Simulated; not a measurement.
# Do the potentials matter for GW? MgO (Fm-3m) at Γ

How far do the atomic datasets move the G0W0 levels of MgO (Fm-3m)?

Program: an electronic-structure code. Level of theory: G0W0 on PBE, plane waves, several kinds of atomic data. Results are calculated unless marked as measured.

**1. The starting structure**

The structure is cubic, space group Fm-3m (No. 225). Conventional cell: a = 4.194 Å, b = 4.194 Å, c = 4.194 Å, α = 90.00°, β = 90.00°, γ = 90.00°. Nearest to Mg lie 6 O at 2.10 Å. Nearest to O lie 6 Mg at 2.10 Å. Farther neighbours and most contacts between anions are not listed.

The cell and positions are those that the Materials Project relaxed with its own functionals (PBE, PBE+U or r2SCAN), kept fixed.

**2. PAW set soft_1 data**

G0W0 replaces the xc potential by the self-energy, built once from these orbitals. Only a window of levels is corrected, while the sums run over the empty bands that the input names. This step takes PAW set soft_1 files.

This step: G0W0 on PBE, plane waves, PAW; PAW set soft_1.

The input, input.yaml:

```yaml
crystal:
  lattice:
    - [0.0, 2.0970013927, 2.0970013927]
    - [2.0970013927, 0.0, 2.0970013927]
    - [2.0970013927, 2.0970013927, 0.0]
  atoms:
    - { symbol: Mg, position: [0.0, 0.0, 0.0] }
    - { symbol: O, position: [0.5, 0.5, 0.5] }
kpoints:
  mp_grid: { grid: [6, 6, 6] }
hamiltonian:
  xc: pbe
  pseudopotentials: { kind: paw, paw: { folder: soft_1 } }
scf:
  occupations: { method: fixed }
gw:
  n_empty_bands: 76
  ecut_chi: 150.0
  qp_bands: [v6, c3]
  qp_kpoints: [[0, 0, 0]]
  screening: { model: contour_deformation }
```

Started as:

```console
> dft run input.yaml --threads 3 --pin off --max-ram 92160MiB --backend cuda --events-out ev --progress --plain --runs-dir out --devices 1 --max-vram 13GiB
```

Numbers of over 12 decimals in the logs are rounded to 6 here.

The log of the run:

```text
GPUs: using 1 of 1 available (devices: 1).
Engine: dft, x86_64-unknown-linux-gnu
Pseudopotentials: kind: paw
Pseudopotential: Mg, paw, valence charge 10, recommended cutoff 420 eV (normal), soft_1/Mg.paw
Pseudopotential: O, paw, valence charge 6, recommended cutoff 420 eV (normal), soft_1/O.paw
Functional definition: PBE
  parameter kappa = 0.804
  parameter beta = 0.066725
  exchange = pbe_x(kappa = kappa, mu = beta*pi^2/3)
  correlation = pbe_c(beta = beta)
device memory: the entry about to start is reckoned to put 0.4 GiB on a device that reports 45.1 GiB free (of which the cap on the GPU budget leaves the run 13.0 GiB)
GPU FFT provider: cuFFT
GPU libraries: cuBLAS 13.8.2, cuFFT 12.4.0, cuSOLVER 12.3.4
Crystal: 2 atoms, lattice volume = 18.443 Å³
Basis set: ecut = 420 eV, 339 PW (Γ)
Bands: 12, of which v1, the nominal top of the filled ones, is band 8 counted from 1 (7 counted from 0)
Symmetry: 48 space group operations
Space group: Fm-3m (ITA 225), of the structure as read, at distance tolerance 2.6e-5 Å
k-points: 16 of 216
Non-local potential: Mg, projectors of the file, l = 0: 3, l = 1: 2, l = 2: 1
Non-local potential: O, projectors of the file, l = 0: 2, l = 1: 2, l = 2: 1
PAW form: soft (Blöchl's): semilocal exchange-correlation on the pseudo side does not see the compensation charge
PAW one-centre angular grid: Mg, 110 points (default); XC on 64 Gauss nodes
PAW one-centre angular grid: O, 110 points (default); XC on 64 Gauss nodes
Initial density: superposition of atomic densities (chi_scale 0.1, normalization cell, long waves kept (reshape's long-wave potential 0.00 eV rms))
Initial wavefunctions: pseudopotential atomic-orbital guess
GPU buffer pool allocated for 8000 grid points (all kernels)
GPU transforms: local potential and band sums: pruned to the plane-wave sphere, on 20×20×20
Functional: x = pbe(κ = 0.804, μ = 0.219515), c = pbe(β = 0.066725)
SCF iter   1: F=—  HF=-2494.086149 eV  |F-HF|=—  |Δ(HF+E_count)|=         —  Δρ=7.13e-2  dr2=5.03e-1  ethr=3.10e-3  ⟨swp⟩=4.1  Hψ=1089  notcnv=0  defer=11
preconditioner: auto → none  [insulator: Δε(μ)=4.534 eV  Ē_g=18.511 eV  n_scr=8 (ndim 8)  ℏωp=24.5 eV  f_vac=0.000  ε∞_Penn≈2.7]
SCF iter   2: F=—  HF=-2494.070112 eV  |F-HF|=—  |Δ(HF+E_count)|=   1.60e-2  Δρ=2.86e-2  dr2=8.04e-2  ethr=3.10e-3  ⟨swp⟩=2.8  Hψ=418  notcnv=0  defer=26
SCF iter   3: F=—  HF=-2494.119430 eV  |F-HF|=—  |Δ(HF+E_count)|=   4.93e-2  Δρ=4.64e-3  dr2=2.51e-3  ethr=5.03e-4  ⟨swp⟩=2.4  Hψ=331  notcnv=0  defer=28
SCF iter   4: F=—  HF=-2494.122647 eV  |F-HF|=—  |Δ(HF+E_count)|=   3.22e-3  Δρ=2.78e-3  dr2=9.62e-4  ethr=1.57e-5  ⟨swp⟩=2.3  Hψ=336  notcnv=0  defer=30
SCF iter   5: F=—  HF=-2494.122366 eV  |F-HF|=—  |Δ(HF+E_count)|=   2.81e-4  Δρ=3.01e-4  dr2=8.51e-6  ethr=6.01e-6  ⟨swp⟩=2.0  Hψ=269  notcnv=0  defer=30
SCF iter   6: F=-2494.122374 eV  HF=-2494.122374 eV  |F-HF|=1.47e-8  |Δ(HF+E_count)|=   7.95e-6  Δρ=2.38e-5  dr2=3.19e-8  ethr=6.25e-10  ⟨swp⟩=3.9  Hψ=882  notcnv=0
SCF 1 converged in 6 iterations: F = -2494.122374 eV  dr2 = 3.19e-8
[...]
device memory: the entry about to start is reckoned to put 0.4 GiB on a device that reports 47.9 GiB free (of which the cap on the GPU budget leaves the run 13.0 GiB)
NSCF: frozen V_eff on 16 k-points, pencils in batches of 32, up to order 48
[...]
device memory: the entry about to start is reckoned to put 1.0 GiB on a device that reports 49.3 GiB free (of which the cap on the GPU budget leaves the run 13.0 GiB)
NSCF: frozen V_eff on 16 k-points
G₀W₀ screening: q 1/16
[... further progress lines ...]
device memory: the entry about to start is reckoned to put 0.2 GiB on a device that reports 51.3 GiB free (of which the cap on the GPU budget leaves the run 13.0 GiB)
NSCF: frozen V_eff on 1 k-points
device memory: the entry about to start is reckoned to put 0.2 GiB on a device that reports 51.2 GiB free (of which the cap on the GPU budget leaves the run 13.0 GiB)
NSCF: frozen V_eff on 1 k-points
SCF converged after 6 iterations
Free energy (F): -2494.122374 eV
Harris-Foulkes:  -2494.122374 eV  (|F-HF|=1.47e-8)
Internal energy: -2494.122374 eV  (E = F + TS)
E sigma→0 (E₀):  -2494.122374 eV
Fermi energy:    8.216850 eV
--- Per-component energies (eV) ---
  E_band       = -290.998772
  E_kinetic    = 243.936855
  E_local      = -1684.899739  (includes V_loc(G=0)·N_el)
  E_nonlocal   = 246.938549
  E_hartree    = 558.948952
  E_xc         = -100.780749
  E_vxc        = -129.131321  (∫ρ·V_xc dr)
  E_paw        = -463.348354  (= ΣΔE_a)
  E_vpaw       = -85.745978  (= ΣTr[D̂ρ^β])
  E_aug_tail   = 0.000768  (compensation charges beyond the density's cutoff)
  E_ewald      = -1294.918655
  E_smearing   = -0.000000  (= −TS)
  E_closure    = -0.000000  (closes the sum)
  Σ components = -2494.122374   (vs F -2494.122374, Δ=0.00e0)
--- Band table (eV; the first three rows and the last of 16) ---
  k-point 0: bands = [... 4 lower, -9.0979, 8.2168, 8.2168, 8.2168, 13.0893, 24.1070, 24.1070, 24.1070]
  k-point 1: bands = [... 4 lower, -8.7986, 6.7034, 8.0404, 8.0404, 14.5075, 21.7676, 24.6906, 24.6906]
  k-point 2: bands = [... 4 lower, -8.1271, 4.5194, 7.7105, 7.7105, 16.0077, 20.6548, 24.9537, 24.9537]
  k-point 15: bands = [... 4 lower, -7.4723, 4.6430, 5.9642, 6.5349, 18.8406, 19.7990, 20.8196, 24.9274]
--- G₀W₀: contour deformation, 6 samples at zero and on the imaginary axis and 7 off it, 216 q-points, 76 empty bands' worth ---
  eigenvalues of the whole cell's RPA ε∞ on this k-mesh (on a slab, of 1 + 4πα/V) = 3.0481, 3.0481, 3.0481; static W/v taken at q = 0 is 0.328076
  bands read: the sum over 84 bands ends inside a degenerate multiplet in 2 slots, whose members it reads at an even weight; the widest, k=1: bands 84 to 85 (counted from 1) at 1/2 each
  `?` marks the rows in doubt; gw_qp.tsv's column doubts and the gw_qp event give each row's grounds
    ik  band        ε_KS         Σx   Σc(E_QP)       V_xc       Z   E_QP_lin       E_QP  E_QP is
     0     3    -30.7453   -52.8183     9.0517   -37.2820  0.8216   -37.9004   -37.2298  root ?
     0     4    -30.7453   -52.8183     9.0517   -37.2820  0.8216   -37.9004   -37.2298  root ?
     0     5     -9.0979   -31.9211     9.7760   -20.0956  0.6439   -11.0251   -11.1475  root ?
     0     6      8.2168   -26.4963     4.1997   -20.9598  0.7915     6.8641     6.8802  root
     0     7      8.2168   -26.4963     4.1997   -20.9598  0.7915     6.8641     6.8802  root
     0     8      8.2168   -26.4963     4.1997   -20.9598  0.7915     6.8641     6.8802  root
     0     9     13.0893   -10.1087    -3.6964   -14.9022  0.8470    14.1930    14.1864  root
     0    10     24.1070    -3.7241    -4.8700    -9.6550  0.8368    25.1785    25.1680  root
     0    11     24.1070    -3.7241    -4.8700    -9.6550  0.8368    25.1785    25.1680  root
```

Wall time 9.3 s (1 × NVIDIA H100 80GB HBM3 (shared by 6 runs) with 3 threads of AMD EPYC 7R13 (Zen 3), shared host); peak memory 0.99 GiB.

The column dr2 measures how far the density is from self-consistency, as an energy; F and HF (Harris–Foulkes) agree once it is small.

This step gave:

- bands summed: 84
- RPA ε∞ on this mesh (eigenvalues): 3.048, 3.048, 3.048
- plane waves in the screening matrix: 65
- q-points in the mesh: 216
- least direct G0W0 gap on the computed points: 7.306 eV

**3. Hard PAW data**

This step: G0W0 on PBE, plane waves, PAW.

input.yaml, as its differences from that of step 2:

```diff
@@ -12,3 +12,3 @@
   xc: pbe
-  pseudopotentials: { kind: paw, paw: { folder: soft_1 } }
+  pseudopotentials: { kind: paw, source: dft }
 scf:
```

The log of the run:

```text
GPUs: using 1 of 1 available (devices: 1).
[...]
GPU FFT provider: cuFFT
GPU libraries: cuBLAS 13.8.2, cuFFT 12.4.0, cuSOLVER 12.3.4
Crystal: 2 atoms, lattice volume = 18.443 Å³
Basis set: ecut = 930 eV, 1243 PW (Γ)
Bands: 12, of which v1, the nominal top of the filled ones, is band 8 counted from 1 (7 counted from 0)
[... 1 set-up line left out ...]
[...]
k-points: 16 of 216
[...]
GPU buffer pool allocated for 46656 grid points (all kernels)
[...]
SCF iter   1: F=—  HF=-2494.360095 eV  |F-HF|=—  |Δ(HF+E_count)|=         —  Δρ=8.36e-2  dr2=6.41e-1  ethr=3.10e-3  ⟨swp⟩=4.6  Hψ=982  notcnv=0  defer=26
[...]
SCF iter   6: F=-2494.156294 eV  HF=-2494.156294 eV  |F-HF|=3.59e-8  |Δ(HF+E_count)|=   1.11e-5  Δρ=3.01e-5  dr2=8.48e-8  ethr=6.25e-10  ⟨swp⟩=4.3  Hψ=958  notcnv=0
SCF 1 converged in 6 iterations: F = -2494.156294 eV  dr2 = 8.48e-8
[...]
NSCF: frozen V_eff on 16 k-points, pencils in batches of 32, up to order 48
[...]
NSCF: frozen V_eff on 16 k-points
G₀W₀ screening: q 1/16
[... further progress lines ...]
[...]
SCF converged after 6 iterations
Free energy (F): -2494.156294 eV
[...]
Internal energy: -2494.156294 eV  (E = F + TS)
E sigma→0 (E₀):  -2494.156294 eV
Fermi energy:    8.233099 eV
[...]
--- Band table (eV; the first three rows and the last of 16) ---
  k-point 0: bands = [... 4 lower, -9.0810, 8.2331, 8.2331, 8.2331, 13.0982, 24.1254, 24.1254, 24.1254]
  k-point 1: bands = [... 4 lower, -8.7837, 6.7175, 8.0556, 8.0556, 14.5178, 21.7843, 24.7104, 24.7104]
  k-point 2: bands = [... 4 lower, -8.1162, 4.5312, 7.7237, 7.7237, 16.0144, 20.6729, 24.9522, 24.9522]
  k-point 15: bands = [... 4 lower, -7.4610, 4.6542, 5.9764, 6.5476, 18.8479, 19.8195, 20.8318, 24.9306]
[...]
0     3    -30.7560   -52.8046     9.0905   -37.2697  0.8212   -37.8599   -37.2004  root ?
     0     4    -30.7560   -52.8046     9.0905   -37.2697  0.8212   -37.8599   -37.2004  root ?
     0     5     -9.0810   -31.9392     9.7703   -20.1190  0.6473   -11.0155   -11.1310  root ?
     0     6      8.2331   -26.4978     4.1629   -20.9625  0.7914     6.8437     6.8607  root
     0     7      8.2331   -26.4978     4.1629   -20.9625  0.7914     6.8437     6.8607  root
     0     8      8.2331   -26.4978     4.1629   -20.9625  0.7914     6.8437     6.8607  root
     0     9     13.0982   -10.0977    -3.7011   -14.8914  0.8472    14.1973    14.1908  root
     0    10     24.1254    -3.7003    -4.8874    -9.6462  0.8369    25.1947    25.1839  root
     0    11     24.1254    -3.7003    -4.8874    -9.6462  0.8369    25.1947    25.1839  root
```

Wall time 14 s (1 × NVIDIA H100 80GB HBM3 (shared by 6 runs) with 3 threads); peak memory 1 GiB.

This step gave:

```yaml
bands_summed: 84
rpa_eps_infinity_on_this_mesh_eigenvalues: 3.052, 3.052, 3.052
plane_waves_in_the_screening_matrix: 65
q_points_in_the_mesh: 216
least_direct_g0w0_gap_on_the_computed_points: 7.330 eV
```

**4. Norm-conserving data**

This step: G0W0 on PBE, plane waves, norm-conserving pseudopotentials.

input.yaml, as its differences from that of step 3:

```diff
@@ -12,3 +12,3 @@
   xc: pbe
-  pseudopotentials: { kind: paw, source: dft }
+  pseudopotentials: { kind: nc }
 scf:
```

The log of the run:

```text
GPUs: using 1 of 1 available (devices: 1).
[...]
GPU FFT provider: cuFFT
GPU libraries: cuBLAS 13.8.2, cuFFT 12.4.0, cuSOLVER 12.3.4
Crystal: 2 atoms, lattice volume = 18.443 Å³
Basis set: ecut = 1240 eV, 1837 PW (Γ)
Bands: 12, of which v1, the nominal top of the filled ones, is band 8 counted from 1 (7 counted from 0)
[... 1 set-up line left out ...]
[...]
k-points: 16 of 216
[...]
0     6      8.2064   -26.5188     4.1770   -20.9728  0.7916     6.8207     6.8376  root
     0     7      8.2064   -26.5188     4.1770   -20.9728  0.7916     6.8207     6.8376  root
     0     8      8.2064   -26.5188     4.1770   -20.9728  0.7916     6.8207     6.8376  root
     0     9     13.0809   -10.1017    -3.7215   -14.8968  0.8473    14.1607    14.1545  root
     0    10     24.1020    -3.7150    -4.8993    -9.6649  0.8372    25.1631    25.1527  root
     0    11     24.1020    -3.7150    -4.8993    -9.6649  0.8372    25.1631    25.1527  root
[key lines of the parts left out:]
SCF converged after 7 iterations
Free energy (F): -2083.376570 eV
Fermi energy:    8.206441 eV
```

Wall time 13 s (1 × NVIDIA H100 80GB HBM3 (shared by 6 runs) with 3 threads); peak memory 1 GiB; 12 s of CPU time.

This step gave:

- bands summed: 84
- RPA ε∞ on this mesh (eigenvalues): 3.053, 3.053, 3.053
- plane waves in the screening matrix: 65
- least direct G0W0 gap on the computed points: 7.317 eV

**5. All-electron data**

This step: G0W0 on PBE, plane waves, all-electron datasets made for the crystal.

input.yaml, as its differences from that of step 4:

```diff
@@ -12,3 +12,3 @@
   xc: pbe
-  pseudopotentials: { kind: nc }
+  pseudopotentials: { kind: all_electron }
 scf:
```

The log of the run:

```text
GPUs: using 1 of 1 available (devices: 1).
[...]
GPU FFT provider: cuFFT
GPU libraries: cuBLAS 13.8.2, cuFFT 12.4.0, cuSOLVER 12.3.4
Crystal: 2 atoms, lattice volume = 18.443 Å³
Basis set: ecut = 2805 eV, 6231 PW (Γ), exchange–correlation on 108×108×108 points (8 copies of the dense FFT grid, shifted against one another)
Bands: 14, of which v1, the nominal top of the filled ones, is band 10 counted from 1 (9 counted from 0)
[...]
0     8      8.2462   -26.4955     4.1667   -20.9620  0.7917     6.8626     6.8794  root
     0     9      8.2462   -26.4955     4.1667   -20.9620  0.7917     6.8626     6.8794  root
     0    10      8.2462   -26.4955     4.1667   -20.9620  0.7917     6.8626     6.8794  root
     0    11     13.1104   -10.1041    -3.7220   -14.8992  0.8474    14.1898    14.1836  root
     0    12     24.1308    -3.7192    -4.9032    -9.6712  0.8372    25.1911    25.1795  root
     0    13     24.1308    -3.7192    -4.9032    -9.6712  0.8372    25.1911    25.1795  root
[key lines of the parts left out:]
SCF converged after 7 iterations
Free energy (F): -7502.644927 eV
Fermi energy:    8.246186 eV
```

Run time: 15 s. Hardware: 1 × NVIDIA H100 80GB HBM3 (shared by 6 runs) with 3 threads; peak memory 1.4 GiB; 23 s of CPU time.

Numbers from this step:

```
bands summed                                 : 86
RPA ε∞ on this mesh (eigenvalues)            : 3.058, 3.058, 3.058
plane waves in the screening matrix          : 65
least direct G0W0 gap on the computed points : 7.304 eV
```

**6. The levels at Γ**

PBE levels at Γ, in eV from the top filled level at Γ, which need not be the valence top:

| band | PAW set soft_1 | hard PAW | norm-conserving | all-electron |
| --- | --- | --- | --- | --- |
| v6 | -38.962 | -38.989 | -39.062 | -38.991 |
| v5 | -38.962 | -38.989 | -39.062 | -38.991 |
| v4 | -17.315 | -17.314 | -17.292 | -17.314 |
| v3 | 0.000 | 0.000 | 0.000 | 0.000 |
| v2 | 0.000 | 0.000 | 0.000 | 0.000 |
| v1 | 0.000 | 0.000 | 0.000 | 0.000 |
| c1 | 4.873 | 4.865 | 4.874 | 4.864 |
| c2 | 15.890 | 15.892 | 15.896 | 15.885 |
| c3 | 15.890 | 15.892 | 15.896 | 15.885 |

G0W0 levels at Γ, in eV from the top filled level at Γ, which need not be the valence top:

| band | PAW set soft_1 | hard PAW | norm-conserving | all-electron |
| --- | --- | --- | --- | --- |
| v6 | -44.110 | -44.061 | -44.179 | -44.059 |
| v5 | -44.110 | -44.061 | -44.179 | -44.059 |
| v4 | -18.028 | -17.992 | -17.974 | -18.047 |
| v3 | 0.000 | 0.000 | 0.000 | 0.000 |
| v2 | 0.000 | 0.000 | 0.000 | 0.000 |
| v1 | 0.000 | 0.000 | 0.000 | 0.000 |
| c1 | 7.306 | 7.330 | 7.317 | 7.304 |
| c2 | 18.288 | 18.323 | 18.315 | 18.300 |
| c3 | 18.288 | 18.323 | 18.315 | 18.300 |

Times are wall times on 1 × NVIDIA H100 80GB HBM3 (shared by 6 runs) with 3 threads of AMD EPYC 7R13 (Zen 3), shared host, good to a factor of about two.

| data | cutoff (eV) | plane waves | electrons | time | host memory (GiB) |
| --- | --- | --- | --- | --- | --- |
| PAW set soft_1 | 420 | 339 | 16.0 | 9.3 s | 0.99 |
| hard PAW | 930 | 1243 | 16.0 | 14 s | 1.0 |
| norm-conserving | 1240 | 1837 | 16.0 | 13 s | 1.0 |
| all-electron | 2805 | 6231 | 20.0 | 15 s | 1.4 |

**7. Summary of results**

```json
{
  "PAW set soft_1": "direct gap at Γ 7.31 eV (start 4.87 eV)",
  "hard PAW": "direct gap at Γ 7.33 eV (start 4.87 eV)",
  "norm-conserving": "direct gap at Γ 7.32 eV (start 4.87 eV)",
  "all-electron": "direct gap at Γ 7.30 eV (start 4.86 eV)",
  "settings": "6×6×6 mesh, 76 empty bands, screening to 150 eV"
}
```

What this shows: Against the all-electron run, the direct G0W0 gap at Γ differs by +0.002 eV (PAW set soft_1), +0.03 eV (hard PAW) and +0.01 eV (norm-conserving), and the starting gap by +0.01, +0.001 and +0.01 eV. The largest difference in any level is −0.12 eV, for v6 on norm-conserving data. All runs share mesh, empty bands and screening cutoff, which are modest; harder data converge more slowly in bands, so part of the differences is basis error.

[Paths, hosts, dates, memory and timing lines, banners, echoed tables and standing remarks are left out of the program output.]

[Logs are printed without paths, hosts, clocks, repeated set-up lines and the standing remarks that a program may print on its own settings, such as how far it seeks lower states.]

[Runs of the session that timed out or met a known fault of the program may be left out.]

[Cells called generated may have been cut or substituted from an entry of the Crystallography Open Database or the Materials Project.]

[Hosts, paths, dates, database ids (printed as entryN), source tags and the programs' standing remarks are cut or masked in the printed files.]
